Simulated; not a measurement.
# Magnetic state of Fe3N from several starts

Wanted: the moments of Fe3N and the energy of each order that was tried.

Calculated with an electronic-structure code; PBEsol; plane-wave spin-polarised DFT, collinear, default PAW files, self-consistent single point.

## 1. Starting point

The structure is hexagonal, space group P6_322 (No. 182). Conventional cell: a = 4.716 Å, b = 4.716 Å, c = 4.394 Å, α = 90.00°, β = 90.00°, γ = 120.00°. Nearest to Fe lie 2 N at 1.92 Å. N has 6 Fe at 1.92 Å nearest. Farther neighbours and most contacts between anions are not listed.

Structure file:

```
Fe N
1.0
     4.71600    0.00000    0.00000
    -2.35800    4.08418    0.00000
     0.00000    0.00000    4.39400
Fe N
6 2
Direct
  0.00000 0.66655 0.00000
  0.33345 0.33345 0.00000
  0.66655 0.00000 0.00000
  0.33345 0.00000 0.50000
  0.66655 0.66655 0.50000
  0.00000 0.33345 0.50000
  0.33333 0.66667 0.25000
  0.66667 0.33333 0.75000
```

## 2. Start 1: ferro ++++++

A self-consistent run from these starting moments shows which magnetic state they lead to.

All moments start parallel, the simplest order.

input.yaml

```yaml
crystal:
  lattice:
    - [4.716, 0.0, 0.0]
    - [-2.358, 4.0841758042, 0.0]
    - [0.0, 0.0, 4.394]
  atoms:
    - { symbol: Fe, position: [0.0, 0.66655, 0.0], spin: 2.8 }
    - { symbol: Fe, position: [0.33345, 0.33345, 0.0], spin: 2.8 }
    - { symbol: Fe, position: [0.66655, 0.0, 0.0], spin: 2.8 }
    - { symbol: Fe, position: [0.33345, 0.0, 0.5], spin: 2.8 }
    - { symbol: Fe, position: [0.66655, 0.66655, 0.5], spin: 2.8 }
    - { symbol: Fe, position: [0.0, 0.33345, 0.5], spin: 2.8 }
    - { symbol: "N", position: [0.3333333333, 0.6666666667, 0.25] }
    - { symbol: "N", position: [0.6666666667, 0.3333333333, 0.75] }
magnetization:
  spin_polarized: true
kpoints:
  mp_grid: { grid: [10, 10, 8] }
hamiltonian:
  xc: pbesol
scf:
  occupations: { method: fermi_dirac, width: 0.05 }
  lower_state_search: "off"
checkpoint:
  write: ground.run
  compress: false
  write_wavefunctions: false
  write_every: 100000
```

Launch:

```bash
$ dft run input.yaml --threads 4 --pin off --max-ram 8192MiB --backend cpu --events-out ev --progress --plain --runs-dir out
```

Numbers of over 12 decimals in the logs are rounded to 6 here.

The program printed:

```text
Engine: dft, aarch64-unknown-linux-gnu
Pseudopotentials: kind: paw
Pseudopotential: Fe, paw, valence charge 16, recommended cutoff 420 eV (normal), Fe.paw
Pseudopotential: N, paw, valence charge 5, recommended cutoff 420 eV (normal), N.paw
Functional definition: PBEsol
  exchange = pbesol_x
  correlation = pbesol_c
Crystal: 8 atoms, lattice volume = 84.633 Å³
Basis set: ecut = 420 eV, 1653 PW (Γ)
Bands: 74, of which v1, the nominal top of the filled ones, is band 53 counted from 1 (52 counted from 0)
Symmetry: 12 space group operations
Space group: P6322 (ITA 182), of the structure as read, at distance tolerance 4.4e-5 Å
Magnetic group: BNS 182.179 (UNI 1409), of the structure as read, at distance tolerance 4.4e-5 Å
k-points: 70 of 800 (time reversal used)
Non-local potential: Fe, projectors of the file, l = 0: 3, l = 1: 2, l = 2: 3, l = 3: 1
Non-local potential: N, projectors of the file, l = 0: 2, l = 1: 2, l = 2: 1
PAW form: soft (Blöchl's): semilocal exchange-correlation on the pseudo side does not see the compensation charge
PAW frozen core: Fe, regenerated for the run's functional, and the local potential with it (the file was generated under x = pbe(κ = 0.804, μ = 0.219515), c = pbe(β = 0.066725))
PAW frozen core: N, regenerated for the run's functional, and the local potential with it (the file was generated under x = pbe(κ = 0.804, μ = 0.219515), c = pbe(β = 0.066725))
PAW one-centre angular grid: Fe, 590 points (default); XC on 64 Gauss nodes
PAW one-centre angular grid: N, 110 points (default); XC on 64 Gauss nodes
Initial density: superposition of atomic densities (chi_scale 0.1, normalization cell, long waves kept (reshape's long-wave potential 0.02 eV rms))
Starting moments: Σ|m| = 16.8 μB on 6 of 8 sites
Initial wavefunctions: pseudopotential atomic-orbital guess
Functional: x = pbesol(κ = 0.804, μ = 0.123457), c = pbesol(β = 0.046)
iter 1 solved again at ethr=2.23e-3 eV; its pass at ethr=3.10e-3 eV (dr2=2.37e0 eV) is discarded
SCF iter   1: F=—  HF=-27450.476698 eV  |F-HF|=—  |Δ(HF+E_count)|=         —  Δρ=5.53e-2 (↑4.06e-2 ↓5.53e-2)  dr2=2.36e0  dr2_m=1.08e0  M=13.089 μB ∫|m|=13.588 μB  β_m=0.30  ethr=2.23e-3  ⟨swp⟩=1.4  Hψ=44988  notcnv=0
preconditioner: auto → Kerker (q_TF=auto, 2.833 Å⁻¹)  [metal: Δε(μ)=0.006 eV  Ē_g=8.886 eV  σ=0.050 eV  W_gap=0.03  n_scr=26 (ndim 8)  ℏωp=30.7 eV  f_vac=0.000  D(μ)=6.90/eV (n_scr^D=70)]
spin=Collinear: Kerker preconditioning applied to the charge; magnetization (m = ρ↑ − ρ↓) channel mixes plain (no charge-response kernel on spin).
SCF iter   2: F=—  HF=-27450.487344 eV  |F-HF|=—  |Δ(HF+E_count)|=   1.06e-2  Δρ=3.55e-2 (↑3.55e-2 ↓2.64e-2)  dr2=4.11e-1  dr2_m=5.82e-1  M=13.059 μB ∫|m|=13.632 μB  β_m=0.30  ethr=2.22e-3  ⟨swp⟩=2.3  Hψ=15517  notcnv=0
SCF iter   3: F=—  HF=-27450.723611 eV  |F-HF|=—  |Δ(HF+E_count)|=   2.36e-1  Δρ=2.70e-2 (↑2.70e-2 ↓1.78e-2)  dr2=2.14e-1  dr2_m=3.27e-1  M=12.969 μB ∫|m|=13.609 μB  β_m=0.30  ethr=3.88e-4  ⟨swp⟩=2.0  Hψ=13788  notcnv=0  defer=949
SCF iter   4: F=—  HF=-27450.849774 eV  |F-HF|=—  |Δ(HF+E_count)|=   1.26e-1  Δρ=1.56e-2 (↑1.45e-2 ↓1.56e-2)  dr2=2.58e-2  dr2_m=1.69e-1  M=12.927 μB ∫|m|=13.606 μB  β_m=0.30  ethr=2.02e-4  ⟨swp⟩=2.3  Hψ=14496  notcnv=0  defer=952
SCF iter   5: F=—  HF=-27450.919149 eV  |F-HF|=—  |Δ(HF+E_count)|=   6.94e-2  Δρ=1.20e-2 (↑1.09e-2 ↓1.20e-2)  dr2=5.62e-3  dr2_m=1.01e-1  M=12.832 μB ∫|m|=13.557 μB  β_m=0.30  ethr=2.44e-5  ⟨swp⟩=2.0  Hψ=14629  notcnv=0  defer=952
SCF iter   6: F=—  HF=-27450.960224 eV  |F-HF|=—  |Δ(HF+E_count)|=   4.11e-2  Δρ=9.28e-3 (↑8.39e-3 ↓9.28e-3)  dr2=1.34e-3  dr2_m=6.00e-2  M=12.767 μB ∫|m|=13.524 μB  β_m=0.30  ethr=5.30e-6  ⟨swp⟩=2.0  Hψ=16312  notcnv=0  defer=952
SCF iter   7: F=—  HF=-27450.983313 eV  |F-HF|=—  |Δ(HF+E_count)|=   2.31e-2  Δρ=7.03e-3 (↑6.56e-3 ↓7.03e-3)  dr2=3.29e-4  dr2_m=3.57e-2  M=12.724 μB ∫|m|=13.502 μB  β_m=0.30  ethr=1.26e-6  ⟨swp⟩=2.0  Hψ=15209  notcnv=0  defer=952
Mixer restart at iter 7: flushing history
spin-set hold released at iteration 7 (site moments contracting): the magnetisation degrees of freedom join the quasi-Newton model from the next iteration; the mixer history was flushed
SCF iter   8: F=—  HF=-27450.995747 eV  |F-HF|=—  |Δ(HF+E_count)|=   1.24e-2  Δρ=5.50e-3 (↑5.08e-3 ↓5.50e-3)  dr2=2.39e-4  dr2_m=2.16e-2  M=12.688 μB ∫|m|=13.483 μB  β_m=0.65  ethr=3.11e-7  ⟨swp⟩=2.0  Hψ=16873  notcnv=0  defer=952
SCF iter   9: F=—  HF=-27451.011501 eV  |F-HF|=—  |Δ(HF+E_count)|=   1.58e-2  Δρ=6.07e-4 (↑6.07e-4 ↓3.42e-4)  dr2=6.53e-5  dr2_m=1.59e-4  M=12.571 μB ∫|m|=13.411 μB  β_m=0.82  ethr=2.26e-7  ⟨swp⟩=3.0  Hψ=19227  notcnv=0  defer=952
SCF iter  10: F=—  HF=-27451.011706 eV  |F-HF|=—  |Δ(HF+E_count)|=   2.05e-4  Δρ=4.49e-4 (↑1.51e-4 ↓4.49e-4)  dr2=2.02e-4  dr2_m=2.38e-5  M=12.562 μB ∫|m|=13.397 μB  β_m=0.74  ethr=6.16e-8  ⟨swp⟩=2.0  Hψ=17470  notcnv=0  defer=952
SCF iter  11: F=—  HF=-27451.011677 eV  |F-HF|=—  |Δ(HF+E_count)|=   2.95e-5  Δρ=2.25e-4 (↑2.25e-4 ↓5.65e-5)  dr2=3.39e-5  dr2_m=8.44e-6  M=12.561 μB ∫|m|=13.394 μB  β_m=0.70  ethr=6.16e-8  ⟨swp⟩=2.0  Hψ=16242  notcnv=0  defer=952
SCF iter  12: F=—  HF=-27451.011673 eV  |F-HF|=—  |Δ(HF+E_count)|=   3.55e-6  Δρ=4.35e-5 (↑4.35e-5 ↓2.83e-5)  dr2=5.41e-7  dr2_m=8.62e-7  M=12.559 μB ∫|m|=13.391 μB  β_m=0.83  ethr=3.20e-8  ⟨swp⟩=2.2  Hψ=13236  notcnv=0  defer=951
SCF iter  13: F=—  HF=-27451.011674 eV  |F-HF|=—  |Δ(HF+E_count)|=   6.83e-7  Δρ=1.28e-5 (↑1.20e-5 ↓1.28e-5)  dr2=6.83e-8  dr2_m=1.03e-7  M=12.558 μB ∫|m|=13.389 μB  β_m=0.89  ethr=9.43e-11  ⟨swp⟩=2.0  Hψ=25861  notcnv=0
SCF iter  14: F=-27451.011674 eV  HF=-27451.011674 eV  |F-HF|=8.20e-9  |Δ(HF+E_count)|=   5.18e-8  Δρ=2.54e-6 (↑1.90e-6 ↓2.54e-6)  dr2=8.66e-9  dr2_m=1.11e-9  M=12.558 μB ∫|m|=13.389 μB  ethr=6.44e-11  ⟨swp⟩=3.0  Hψ=20752  notcnv=0
SCF 1 converged in 14 iterations: F = -27451.011674 eV  dr2 = 8.66e-9
  greatest PAW one-centre occupation: 1.002 electrons in one spin orbital (limit 2), on the Fe atom at site 4 (counted from 0), in its partial waves of l = 1
SCF converged after 14 iterations
Magnetization: 12.5581 μB (59.2791 up, 46.7209 down)
Absolute magnetization: 13.3889 μB (∫|ρ↑−ρ↓|, with the PAW one-centre terms)
Spin contamination: 0.1777 ħ² per cell (⟨S²⟩ above its minimum at these occupations)
Per-site moments (μB) at R_I (Å): [(1.989320, 0.790992), (1.989320, 0.790992), (1.989320, 0.790992), (1.989320, 0.790992), (1.989320, 0.790992), (1.989320, 0.790992), (-0.063486, 0.790992), (-0.063486, 0.790992)]
Free energy (F): -27451.011674 eV
Harris-Foulkes:  -27451.011674 eV  (|F-HF|=8.20e-9)
Internal energy: -27450.959889 eV  (E = F + TS)
E sigma→0 (E₀):  -27450.985782 eV
Entropy (-TS):   -0.051784 eV (-6.473 meV/atom)
Fermi energy:    16.843679 eV
--- Per-component energies (eV) ---
  E_band       = -1408.058018
  E_kinetic    = 2354.604712
  E_local      = -13665.678557  (includes V_loc(G=0)·N_el)
  E_nonlocal   = 1416.589057
  E_hartree    = 5680.134164
  E_xc         = -817.067706
  E_vxc        = -1054.532659  (∫ρ·V_xc dr)
  E_paw        = -8253.367127  (= ΣΔE_a)
  E_vpaw       = -1819.302294  (= ΣTr[D̂ρ^β])
  E_aug_tail   = 0.005930  (compensation charges beyond the density's cutoff)
  E_ewald      = -14167.311770
  E_core_change = 1.131408  (= ΣΔE_core)
  E_smearing   = -0.051784  (= −TS)
  E_closure    = 0.000000  (closes the sum)
  Σ components = -27451.011674   (vs F -27451.011674, Δ=0.00e0)
```

It took 30 s on 4 threads of Arm Neoverse V2, shared host; peak memory 0.81 GiB.

In the SCF lines HF is the Harris–Foulkes energy and dr2 the Hartree energy of the density residual, in eV; the loop may stop once dr2 is under the threshold and the program's other checks hold. Hψ counts applications of the Hamiltonian.

Site moment by atom:

```
atom  site moment (μB)
 Fe1              1.99
 Fe2              1.99
 Fe3              1.99
 Fe4              1.99
 Fe5              1.99
 Fe6              1.99
  N7             -0.06
  N8             -0.06
```

The run ends ferromagnetic, with moments up to 1.99 μB.

## 3. Start 2: antiferro +++−−−

Now an order with opposed moments, at the same cutoff and smearing.

input.yaml, the sections that differ from step 2:

```yaml
crystal:
  lattice:
    - [4.716, 0.0, 0.0]
    - [-2.358, 4.0841758042, 0.0]
    - [0.0, 0.0, 4.394]
  atoms:
    - { symbol: Fe, position: [0.0, 0.66655, 0.0], spin: 2.8 }
    - { symbol: Fe, position: [0.33345, 0.33345, 0.0], spin: 2.8 }
    - { symbol: Fe, position: [0.66655, 0.0, 0.0], spin: 2.8 }
    - { symbol: Fe, position: [0.33345, 0.0, 0.5], spin: -2.8 }
    - { symbol: Fe, position: [0.66655, 0.66655, 0.5], spin: -2.8 }
    - { symbol: Fe, position: [0.0, 0.33345, 0.5], spin: -2.8 }
    - { symbol: "N", position: [0.3333333333, 0.6666666667, 0.25] }
    - { symbol: "N", position: [0.6666666667, 0.3333333333, 0.75] }
# magnetization, kpoints, hamiltonian, scf, checkpoint: as in step 2
```

The program printed:

```text
[...]
Crystal: 8 atoms, lattice volume = 84.633 Å³
Basis set: ecut = 420 eV, 1653 PW (Γ)
Bands: 74, of which v1, the nominal top of the filled ones, is band 53 counted from 1 (52 counted from 0)
Symmetry: 6 space group operations
[...]
k-points: 94 of 800 (time reversal used)
[...]
Starting moments: Σ|m| = 16.8 μB on 6 of 8 sites
Starting magnetic order: altermagnet, g-wave, bulk spin-momentum locking; spin-degenerate planes through Γ normal to [0 0 1], [1 -1 0], [1 2 0], [2 1 0] of the run's lattice
[...]
SCF iter  18: F=-27450.009568 eV  HF=-27450.009568 eV  |F-HF|=3.64e-8  |Δ(HF+E_count)|=  4.26e-10  Δρ=3.54e-6 (↑3.14e-6 ↓3.54e-6)  dr2=3.77e-8  dr2_m=3.03e-10  M=-0.000 μB ∫|m|=12.304 μB  ethr=9.43e-11  ⟨swp⟩=2.0  Hψ=24721  notcnv=0
SCF 1 converged in 18 iterations: F = -27450.009568 eV  dr2 = 3.77e-8
[...]
SCF converged after 18 iterations
Magnetization: -0.0002 μB (52.9999 up, 53.0001 down)
Absolute magnetization: 12.3017 μB (∫|ρ↑−ρ↓|, with the PAW one-centre terms)
[...]
Per-site moments (μB) at R_I (Å): [(1.801800, 0.790992), (1.801800, 0.790992), (1.801800, 0.790992), (-1.801862, 0.790992), (-1.801862, 0.790992), (-1.801862, 0.790992), (9.525054696384089e-7, 0.790992), (9.525054701326731e-7, 0.790992)]
Free energy (F): -27450.009568 eV
[...]
Internal energy: -27449.913420 eV  (E = F + TS)
E sigma→0 (E₀):  -27449.961494 eV
Entropy (-TS):   -0.096147 eV (-12.018 meV/atom)
Fermi energy:    16.755223 eV
[...]
```

The job ended after 47 s (4 threads; peak memory 1 GiB).

Site moment by atom:

```
atom  site moment (μB)
 Fe1              1.80
 Fe2              1.80
 Fe3              1.80
 Fe4             -1.80
 Fe5             -1.80
 Fe6             -1.80
  N7              0.00
  N8              0.00
```

The run ends antiferromagnetic, with moments up to 1.80 μB, 125 meV an atom above the first run in free energy.

## 4. Run 3 (antiferro q=(0,1/2,0) +−+−+−+−−+−+)

Wavevectors q are in fractions of the reciprocal vectors of the first cell as typed.

The cell is doubled to 16 atoms to hold this order.

input.yaml

```yaml
crystal:
  lattice:
    - [4.716, 0.0, 0.0]
    - [-4.716, 8.1683516084, 0.0]
    - [0.0, 0.0, 4.394]
  atoms:
    - { symbol: Fe, position: [0.0, 0.333275, 0.0], spin: 2.8 }
    - { symbol: Fe, position: [0.0, 0.833275, 0.0], spin: -2.8 }
    - { symbol: Fe, position: [0.33345, 0.166725, 0.0], spin: 2.8 }
    - { symbol: Fe, position: [0.33345, 0.666725, 0.0], spin: -2.8 }
    - { symbol: Fe, position: [0.66655, 0.0, 0.0], spin: 2.8 }
    - { symbol: Fe, position: [0.66655, 0.5, 0.0], spin: -2.8 }
    - { symbol: Fe, position: [0.33345, 0.0, 0.5], spin: 2.8 }
    - { symbol: Fe, position: [0.33345, 0.5, 0.5], spin: -2.8 }
    - { symbol: Fe, position: [0.66655, 0.333275, 0.5], spin: -2.8 }
    - { symbol: Fe, position: [0.66655, 0.833275, 0.5], spin: 2.8 }
    - { symbol: Fe, position: [0.0, 0.166725, 0.5], spin: -2.8 }
    - { symbol: Fe, position: [0.0, 0.666725, 0.5], spin: 2.8 }
    - { symbol: "N", position: [0.3333333333, 0.3333333334, 0.25] }
    - { symbol: "N", position: [0.3333333333, 0.8333333333, 0.25] }
    - { symbol: "N", position: [0.6666666667, 0.1666666666, 0.75] }
    - { symbol: "N", position: [0.6666666667, 0.6666666666, 0.75] }
magnetization:
  spin_polarized: true
kpoints:
  mp_grid: { grid: [10, 5, 8] }
hamiltonian:
  xc: pbesol
scf:
  occupations: { method: fermi_dirac, width: 0.05 }
  lower_state_search: "off"
checkpoint:
  write: ground.run
  compress: false
  write_wavefunctions: false
  write_every: 100000
```

The program printed:

```text
Engine: dft, aarch64-unknown-linux-gnu
Pseudopotentials: kind: paw
Pseudopotential: Fe, paw, valence charge 16, recommended cutoff 420 eV (normal), Fe.paw
Pseudopotential: N, paw, valence charge 5, recommended cutoff 420 eV (normal), N.paw
Functional definition: PBEsol
  exchange = pbesol_x
  correlation = pbesol_c
Crystal: 16 atoms, lattice volume = 169.265 Å³
Basis set: ecut = 420 eV, 3311 PW (Γ)
Bands: 148, of which v1, the nominal top of the filled ones, is band 106 counted from 1 (105 counted from 0)
Symmetry: 2 space group operations
[...]
SCF iter  17: F=—  HF=-54900.193903 eV  |F-HF|=—  |Δ(HF+E_count)|=   1.50e-3  Δρ=2.19e-3 (↑2.16e-3 ↓2.19e-3)  dr2=3.38e-2  dr2_m=5.46e-4  M=0.060 μB ∫|m|=23.792 μB  β_m=0.48  ethr=1.30e-7  ⟨swp⟩=2.0  Hψ=61519  notcnv=0  defer=5470  recentre
SCF iter  18: F=—  HF=-54900.192871 eV  |F-HF|=—  |Δ(HF+E_count)|=   1.03e-3  Δρ=8.09e-4 (↑7.90e-4 ↓8.09e-4)  dr2=2.08e-3  dr2_m=6.12e-4  M=-0.001 μB ∫|m|=23.776 μB  β_m=0.74  ethr=1.30e-7  ⟨swp⟩=2.0  Hψ=61389  notcnv=0  defer=5470
Error: SIGTERM received: cancelled by the caller after 18 completed SCF iterations
```

Elapsed: 5 min, on 4 threads; peak memory 4.2 GiB.

Residual by cycle:

cycle, log10 residual and a bar from the least value:
```
        1        0.6 #############################
        3        0.7 ##############################
        4       -0.4 ######################
        6       -0.9 ###################
        7       -1.9 ############
        9       -2.4 ########
       10       -3.6 
       12       -0.6 #####################
       13       -3.3 ##
       15       -2.1 ##########
       16       -2.8 #####
       18       -2.7 ######
```

The run was cut off at its time limit.

After 18 cycles the residual stands at 0.0021.

The program's message: “Error: SIGTERM received: cancelled by the caller after 18 completed SCF iterations”

## 5. Run 4 (antiferro ++−+−−)

A self-consistent run from these starting moments shows which magnetic state they lead to.

input.yaml, the sections that differ from step 4:

```yaml
crystal:
  lattice:
    - [4.716, 0.0, 0.0]
    - [-2.358, 4.0841758042, 0.0]
    - [0.0, 0.0, 4.394]
  atoms:
    - { symbol: Fe, position: [0.0, 0.66655, 0.0], spin: 2.8 }
    - { symbol: Fe, position: [0.33345, 0.33345, 0.0], spin: 2.8 }
    - { symbol: Fe, position: [0.66655, 0.0, 0.0], spin: -2.8 }
    - { symbol: Fe, position: [0.33345, 0.0, 0.5], spin: 2.8 }
    - { symbol: Fe, position: [0.66655, 0.66655, 0.5], spin: -2.8 }
    - { symbol: Fe, position: [0.0, 0.33345, 0.5], spin: -2.8 }
    - { symbol: "N", position: [0.3333333333, 0.6666666667, 0.25] }
    - { symbol: "N", position: [0.6666666667, 0.3333333333, 0.75] }
kpoints:
  mp_grid: { grid: [10, 10, 8] }
# magnetization, hamiltonian, scf, checkpoint: as in step 4
```

The program printed:

```text
[...]
Crystal: 8 atoms, lattice volume = 84.633 Å³
Basis set: ecut = 420 eV, 1653 PW (Γ)
Bands: 74, of which v1, the nominal top of the filled ones, is band 53 counted from 1 (52 counted from 0)
Symmetry: 2 space group operations
[...]
k-points: 227 of 800 (time reversal used)
[...]
Starting moments: Σ|m| = 16.8 μB on 6 of 8 sites
[...]
Per-site moments (μB) at R_I (Å): [(1.682706, 0.790992), (1.682706, 0.790992), (-1.937481, 0.790992), (1.937486, 0.790992), (-1.682668, 0.790992), (-1.682668, 0.790992), (9.453105450500636e-10, 0.790992), (9.453102071705698e-10, 0.790992)]
Free energy (F): -27450.163429 eV
[...]
Internal energy: -27450.066165 eV  (E = F + TS)
E sigma→0 (E₀):  -27450.114797 eV
Entropy (-TS):   -0.097263 eV (-12.158 meV/atom)
Fermi energy:    16.882539 eV
[...]
[key lines of the parts left out:]
SCF converged after 28 iterations
Magnetization: 0.0001 μB (53.0000 up, 53.0000 down)
```

It took 2.7 min on 4 threads; peak memory 2 GiB.

The run ends antiferromagnetic, with moments up to 1.94 μB, 106 meV an atom above the first run in free energy.

[end of part 1 of 2]

[Logs and program files are shortened in this print: banners, set-up blocks, solver, clock and traceback lines can be left out without a mark of their own.]

[Logs are printed without paths, hosts, clocks, repeated set-up lines and the standing remarks that a program may print on its own settings, such as how far it seeks lower states.]

[Hosts, paths, dates, database ids (printed as entryN), source tags and the programs' standing remarks are cut or masked in the printed files.]

[Where a cell is said to come from a database of computed structures, the database is the Materials Project.]
